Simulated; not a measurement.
# AlAs (F-43m): C_As, q = −1, part 2 of 2

Aim: the structure, spin and electronic states of C_As in AlAs (F-43m) with charge −1. The model is a cell of 128 host atoms with 1 As taken out and 1 C put in.

Plane-wave PAW DFT, LDA; relaxation and single points of a defect supercell at fixed charge in a uniform background.

So far: The starting structure; Geometry, LDA.

### Step 3. Single point

Level of this step: plane-wave PAW DFT, LDA; single point of a charged defect supercell on the structure relaxed with LDA.

The relaxed structure is kept and the sampling changed to a 2×2×2 shifted mesh. This run also reports how far each state near the gap is spread.

The sampling is now a 2×2×2 shifted mesh.

Input file qm1.point/input.yaml:

```yaml
crystal:
  checkpoint: "../qm1.relax_smeared.run"
  host: checkpoint
total_charge: -1
basis:
  ecutwfc: 420
  xc_grid: 2
hamiltonian:
  xc: lda
kpoints:
  mp_grid: { grid: [2, 2, 2], shift: [0.5, 0.5, 0.5] }
scf:
  occupations: { method: fermi_dirac, width: 0.01 }
  max_iter: 80
output:
  forces: true
  eigenvalues: true
  charged_corrections:
    epsilon: 9.51
    static_epsilon: 11.54
    defect_position: [0.3125, 0.5625, 0.5625]
  eigenstates: { localisation: true }
  populations: true
  band_densities: [{ bands: [v1, v1] }, { bands: [c1, c1] }]
  write_density: true
  write_potential: true
  volumetric_format: npy
  elf: true
checkpoint:
  write: "../qm1.point.run"
  compress: false
  write_wavefunctions: false
  write_every: 100000
```

Command:

```console
$ dft run input.yaml --threads 4 --pin off --max-ram 18841MiB --backend cpu --events-out ev --progress --plain --runs-dir out
```

Numbers of over 12 decimals in the logs are rounded to 6 here.

The log of the run:

```text
[...]
Warning: at least one further symmetry operation maps every atom of the structure, as the run holds it, onto an atom to within 3.31e-5 (fractional), and is not used: no operation is sought that the atoms, as the run holds them, miss by more than 2.00e-5, [...]
crystal.checkpoint: the structure is that of <dir>, a `relax` run, at its step 7: its result, under lda at a charge of -1 e; 128 atoms read, 0 with a starting moment; no density is read with it (checkpoint.read); crystal.structure_sha256 for this input is
[...]
Crystal: 128 atoms, lattice volume = 2853.780 Å³
Basis set: ecut = 420 eV, 55657 PW (Γ), exchange–correlation on 216×216×216 points (8 copies of the dense FFT grid, shifted against one another)
Bands: 699, of which v1, the nominal top of the filled ones, is band 571 counted from 1 (570 counted from 0)
Symmetry: 1 space group operations
[...]
k-points: 4 of 8 (time reversal used)
[...]
SCF iter   1: F=—  HF=-333860.426192 eV  |F-HF|=—  |Δ(HF+E_count)|=         —  Δρ=4.54e-3  dr2=4.33e-1  ethr=1.77e-3  ⟨swp⟩=6.0  Hψ=10719  notcnv=0  defer=202
[...]
SCF iter   8: F=-333860.251648 eV  HF=-333860.251648 eV  |F-HF|=4.13e-8  |Δ(HF+E_count)|=   4.10e-7  Δρ=1.07e-6  dr2=4.53e-8  ethr=8.76e-12  ⟨swp⟩=15.0  Hψ=23151  notcnv=0
SCF 1 converged in 8 iterations: F = -333860.251648 eV  dr2 = 4.53e-8
[...]
SCF converged after 8 iterations
Free energy (F): -333860.251648 eV
[...]
Internal energy: -333860.251648 eV  (E = F + TS)
E sigma→0 (E₀):  -333860.251648 eV
Fermi energy:    6.951392 eV
[...]
--- Forces (eV/Å), atoms counted from 1 ---
  atom   1  Al     0.00053725    -0.00210662    -0.00161058
  atom   2  As     0.00204738     0.00100747     0.00083424
  [... 19 atoms left out ...]
  atom  22  As    -0.02237435     0.00742563     0.00731616
  [... 23 atoms left out ...]
  atom  46  As     0.00789692    -0.02181440     0.00711896
  [... 5 atoms left out ...]
  atom  52  As     0.00806189     0.00749711    -0.02211654
  atom  53  Al     0.01122764     0.00888234     0.00989507
  atom  54  C      0.00208724     0.00313238     0.00035628
  atom  55  Al    -0.01204976    -0.01213345     0.01063981
  [... 5 atoms left out ...]
  atom  61  Al    -0.01224092     0.01087090    -0.01233117
  [... 16 atoms left out ...]
  atom  78  As     0.00814206    -0.00591153     0.02429037
  [... 5 atoms left out ...]
  atom  84  As     0.00776777     0.02479682    -0.00654175
  atom  85  Al     0.01016981    -0.01234944    -0.01219460
  [... 43 atoms left out ...]
  max |Σ_I F_I| component: 2.87e-6 eV/Å
--- Charged-cell corrections in eV (Makov–Payne, q = -1.000 e, ε = 9.510 of the electrons, 11.540 with the ions) ---
[...]
E_corr1          = +0.154161  (monopole, q²α_M/2εL)
  F Makov-Payne    = n/a  (the rows are of the electrons' constant alone; dft place-levels tells what screens the charge)
[...]
--- Band table (eV) ---
[...]
[... further k-points left out ...]
--- Löwdin populations: 128 sites ---
  site symbol       q [e]
     0     Al      2.6057
     1     As     15.3562
  [... 19 atoms left out ...]
    21     As     15.3554
  [... 23 atoms left out ...]
    45     As     15.3554
  [... 5 atoms left out ...]
    51     As     15.3554
    52     Al      2.4631
    53      C      5.0813
    54     Al      2.4631
  [... 5 atoms left out ...]
    60     Al      2.4631
  [... 16 atoms left out ...]
    77     As     15.3553
  [... 5 atoms left out ...]
    83     As     15.3553
    84     Al      2.4631
  [... 43 atoms left out ...]
  spilling = 0.002804 (of n_electrons = 1142.000000)
--- Band densities, each state counted as filled ---
  window                                       electrons  max residual (eV)  cut levels
  bands: [v1, v1]                               2.000000             1.9e-9           1
  bands: [c1, c1]                               2.000000             2.3e-5           1
```

Elapsed: 14 min, on 4 threads of Arm Neoverse V2, shared host; peak memory 14 GiB.

Under LDA at a 2×2×2 shifted mesh the largest force component on this structure is 0.02 eV/Å.

From eigenstates.tsv, first k-point; energies on the run's zero. The participation number counts the atoms that a state is spread over, of 128; bands count from 0.

| spin | band | energy (eV) | occupation | participation | largest share on | share |
| --- | --- | --- | --- | --- | --- | --- |
| both | 565 | 5.833 | 2.00 | 87.2 | As96 | 0.02 |
| both | 566 | 5.874 | 2.00 | 78.0 | As24 | 0.03 |
| both | 567 | 5.951 | 2.00 | 93.8 | As46 | 0.02 |
| both | 568 | 5.951 | 2.00 | 93.8 | As52 | 0.02 |
| both | 569 | 6.209 | 2.00 | 100.6 | As46 | 0.01 |
| both | 570 | 6.209 | 2.00 | 100.6 | As52 | 0.02 |
| both | 571 | 7.694 | 0.00 | 115.3 | Al85 | 0.01 |
| both | 572 | 7.694 | 0.00 | 115.3 | Al61 | 0.01 |
| both | 573 | 7.744 | 0.00 | 116.0 | Al37 | 0.01 |
| both | 574 | 8.272 | 0.00 | 73.7 | C54 | 0.03 |
| both | 575 | 8.332 | 0.00 | 118.5 | Al85 | 0.01 |

Under LDA at the first k-point of a 2×2×2 shifted mesh, the highest filled state is spread over 101 of 128 atoms, and the lowest empty one, 1.49 eV above it, is spread over 115 of 128 atoms.

Valence electrons by atom (Löwdin), nearest atoms first, with the excess over far atoms of the same element, which can also hold differences between inequivalent host sites (the log counts sites from 0):

```
atom  distance from the centre (Å)  electrons  excess
 C54                          0.00      5.081       -
Al53                          2.00      2.463  -0.143
Al85                          2.01      2.463  -0.143
Al55                          2.01      2.463  -0.143
Al61                          2.01      2.463  -0.143
As46                          3.88     15.355   0.000
As78                          3.88     15.355   0.000
As52                          3.88     15.355   0.000
```

Smooth density of the highest filled band in the ac plane at fractional y = 0.563, through the centre, with atoms of As and C within 0.45 Å of it.

Ten even steps from '0' (-0.78 × 1e-3 Å⁻³) to '9' (5.95 × 1e-3 Å⁻³), each cell a mean:
```
11112332111111123321111111233221111112222111
22111111112221111111123211111111232111111111
33321111124542111111246642111112466421111112
44332211124753211111136532111111355322111112
23102432112330035321112200343211122003432111
12224653211111258642111123676421111235753211
11112333211111123332111111233221111112332211
33211111111111111111123211111111222111111123
67521111112332111111246642111112366421111124
56432111112498311111136542111111355321111112
22102542111137973211112201332111122003332111
11246874311111465321111134664321111236753211
11123332211111111111111112333211111123332211
22111111112332111111233211111111222111111112
65321111124775211111246532111112355321111124
65321111124752222111134322221111354322111113
22003432111221146421112211332111122002321111
11235753211111368753111223443211111235643211
11112332211111123332111111222111111112322111
22111111112221111111122211111111222111111112
54311111124653111111246542111111344321111123
54322111123653211111136532211111244322111113
22003432111220034321112200343211122103431111
11235653211111357632111123576421112234543211
```
Columns run along a (15.9 Å), rows up along c (15.9 Å). Atoms in or near the plane, at fractional coordinates: As at (0.06, 0.06), As at (0.06, 0.31), As at (0.07, 0.56), As at (0.07, 0.81), As at (0.31, 0.06), As at (0.31, 0.32), C at (0.31, 0.56), As at (0.31, 0.81), As at (0.56, 0.06), As at (0.56, 0.32), As at (0.56, 0.56), As at (0.56, 0.81), As at (0.81, 0.06), As at (0.81, 0.31) and more.

Smooth density of the lowest empty band in the ac plane at fractional y = 0.563, through the centre, with atoms of As and C within 0.45 Å of it.

Ten even steps from '0' (-0.57 × 1e-3 Å⁻³) to '9' (1.94 × 1e-3 Å⁻³), each cell a mean:
```
75332334689754333346887533233578975333345899
65332233456654333334566543223346664333345677
43333223333433333333333333222333343333334444
35555332223554433333334444432222344444333333
45204533333441144333334411443333344214433333
34444433565444454334443444433467654444433444
43333234689753333344554433333468874333344555
43333334578764333344444333333345654333334555
33333334444444333433333333333333333333333333
35444333333345433333334444333333334333333333
34303423444456653344334401533344334323334443
54445534677655443467764455543467654434334676
75333334589864333468996433333468874333334688
54332223345544333455665432223345654333333455
33332222233443333343333343322333333333333333
44444322223553443333334435533222344344333333
44114433333452144333334412543333344114433333
34444334576544444334443444433567644444433444
43333334578754333345554433334689974323334555
43333333456654333345554333334567764333334454
33333333333333333333444333333344443333333333
44444333333343333333334544433333334344333333
34214433333343233333334421443333334324333333
44444434566444333345665444443456654433334565
```
Columns run along a (15.9 Å), rows up along c (15.9 Å). Atoms in or near the plane, at fractional coordinates: As at (0.06, 0.06), As at (0.06, 0.31), As at (0.07, 0.56), As at (0.07, 0.81), As at (0.31, 0.06), As at (0.31, 0.32), C at (0.31, 0.56), As at (0.31, 0.81), As at (0.56, 0.06), As at (0.56, 0.32), As at (0.56, 0.56), As at (0.56, 0.81), As at (0.81, 0.06), As at (0.81, 0.31) and more.

Valence density in the ac plane at fractional y = 0.563, through the centre, with atoms of As and C within 0.45 Å of it. It is the smooth field of the valence electrons, not physical close to the nuclei.

Values in e/Å³, 13 rows by 16 columns, each cell a mean:
```
 0  0  0  0  0  0  0  0  0  0  0  0  0  0  0  0
 1  1  0  0  1  0  0  0  1  1  0  0  1  1  0  0
 3 11  0  0  5  9  0  0  5  9  0  0  5  9  0  0
 0  1  0  0  0  1  0  0  0  0  0  0  0  0  0  0
 0  0  0  0  0  0  0  0  0  0  0  0  1  0  0  0
 4 10  0  0  1  1  0  0  7  7  0  0  5  9  0  0
 0  1  0  0  0  1  0  0  0  1  0  0  0  1  0  0
 0  0  0  0  0  0  0  0  0  0  0  0  0  0  0  0
 5  6  0  0  6  7  0  0  7  6  0  0  5  6  0  0
 1  4  0  0  1  3  0  0  1  2  0  0  1  4  0  0
 0  0  0  0  0  0  0  0  0  0  0  0  0  0  0  0
 3  2  0  0  3  2  0  0  3  2  0  0  3  2  0  0
 3  7  0  0  3  7  0  0  3  7  0  0  3  7  0  0
```
Columns run along a (15.9 Å), rows up along c (15.9 Å). Atoms in or near the plane, at fractional coordinates: As at (0.06, 0.06), As at (0.06, 0.31), As at (0.07, 0.56), As at (0.07, 0.81), As at (0.31, 0.06), As at (0.31, 0.32), C at (0.31, 0.56), As at (0.31, 0.81), As at (0.56, 0.06), As at (0.56, 0.32), As at (0.56, 0.56), As at (0.56, 0.81), As at (0.81, 0.06), As at (0.81, 0.31) and more.

From the caveats of place-levels on the LDA run of this state at a 2×2×2 shifted mesh, each cut to its opening words:

- charge −1: it parts from the run at its places by a charge that spreads by about 5.5 Å along one vector (2.3 Å or more is wide), by its potential at epsilon 9.51, taken [...]

### Step 4. What came out

```
charge                                                                 : −1
total moment                                                           : none, the run has no spin polarisation
energy gained in the first finished relaxation of this state as set up : 5.25 eV, from the randomly displaced start
largest displacement from the ideal sites                              : 0.43 Å
neighbours of C54                                                      : Al 2.01, Al 2.01, Al 2.01, Al 2.01, As 3.88, As 3.88, As 3.88, As 3.88, As 3.88, As 3.88, As 3.88, As 3.88, As 3.88, As 3.88 Å
move of C54 off its site                                               : 0.00 Å
highest filled state at the first k-point                              : spread over 101 of 128 atoms
lowest empty state at the first k-point                                : 1.49 eV above it, spread over 115 of 128 atoms
```

**Reading.** At charge −1 the cell relaxes by 5.25 eV from its start (a figure that depends in part on that start) in its first finished relaxation; after the last one (LDA) atoms stand up to 0.43 Å from the ideal sites; at the first k-point the highest filled state is spread over 101 of 128 atoms and the lowest empty one lies 1.49 eV above it. place-levels (LDA) holds charge −1 at 0 μB. The energy fell by 5.247 eV from the randomly displaced start; against the sites as typed, Al55 ends farthest off, by 0.43 Å. Against a neutral run at the same places, place-levels reads the difference in charge as wide (5.53 Å where it is widest against the cell, wide from 2.25 Å); the carrier so read can be that of either run. What this leaves open: LDA makes the gap too small and tends to spread out bound carriers.

[Logs are printed without paths, hosts, clocks, repeated set-up lines and the standing remarks that a program may print on its own settings, such as how far it seeks lower states.]

[Hosts, paths, dates, database ids (printed as entryN), source tags and the programs' standing remarks are cut or masked in the printed files.]

[A defect's name tells the site on which it was built; relaxed atoms can leave that site.]

[For some hosts the program warned that the k-mesh of the response run may be too coarse for force constants and the static dielectric constant; such warnings are not shown here.]
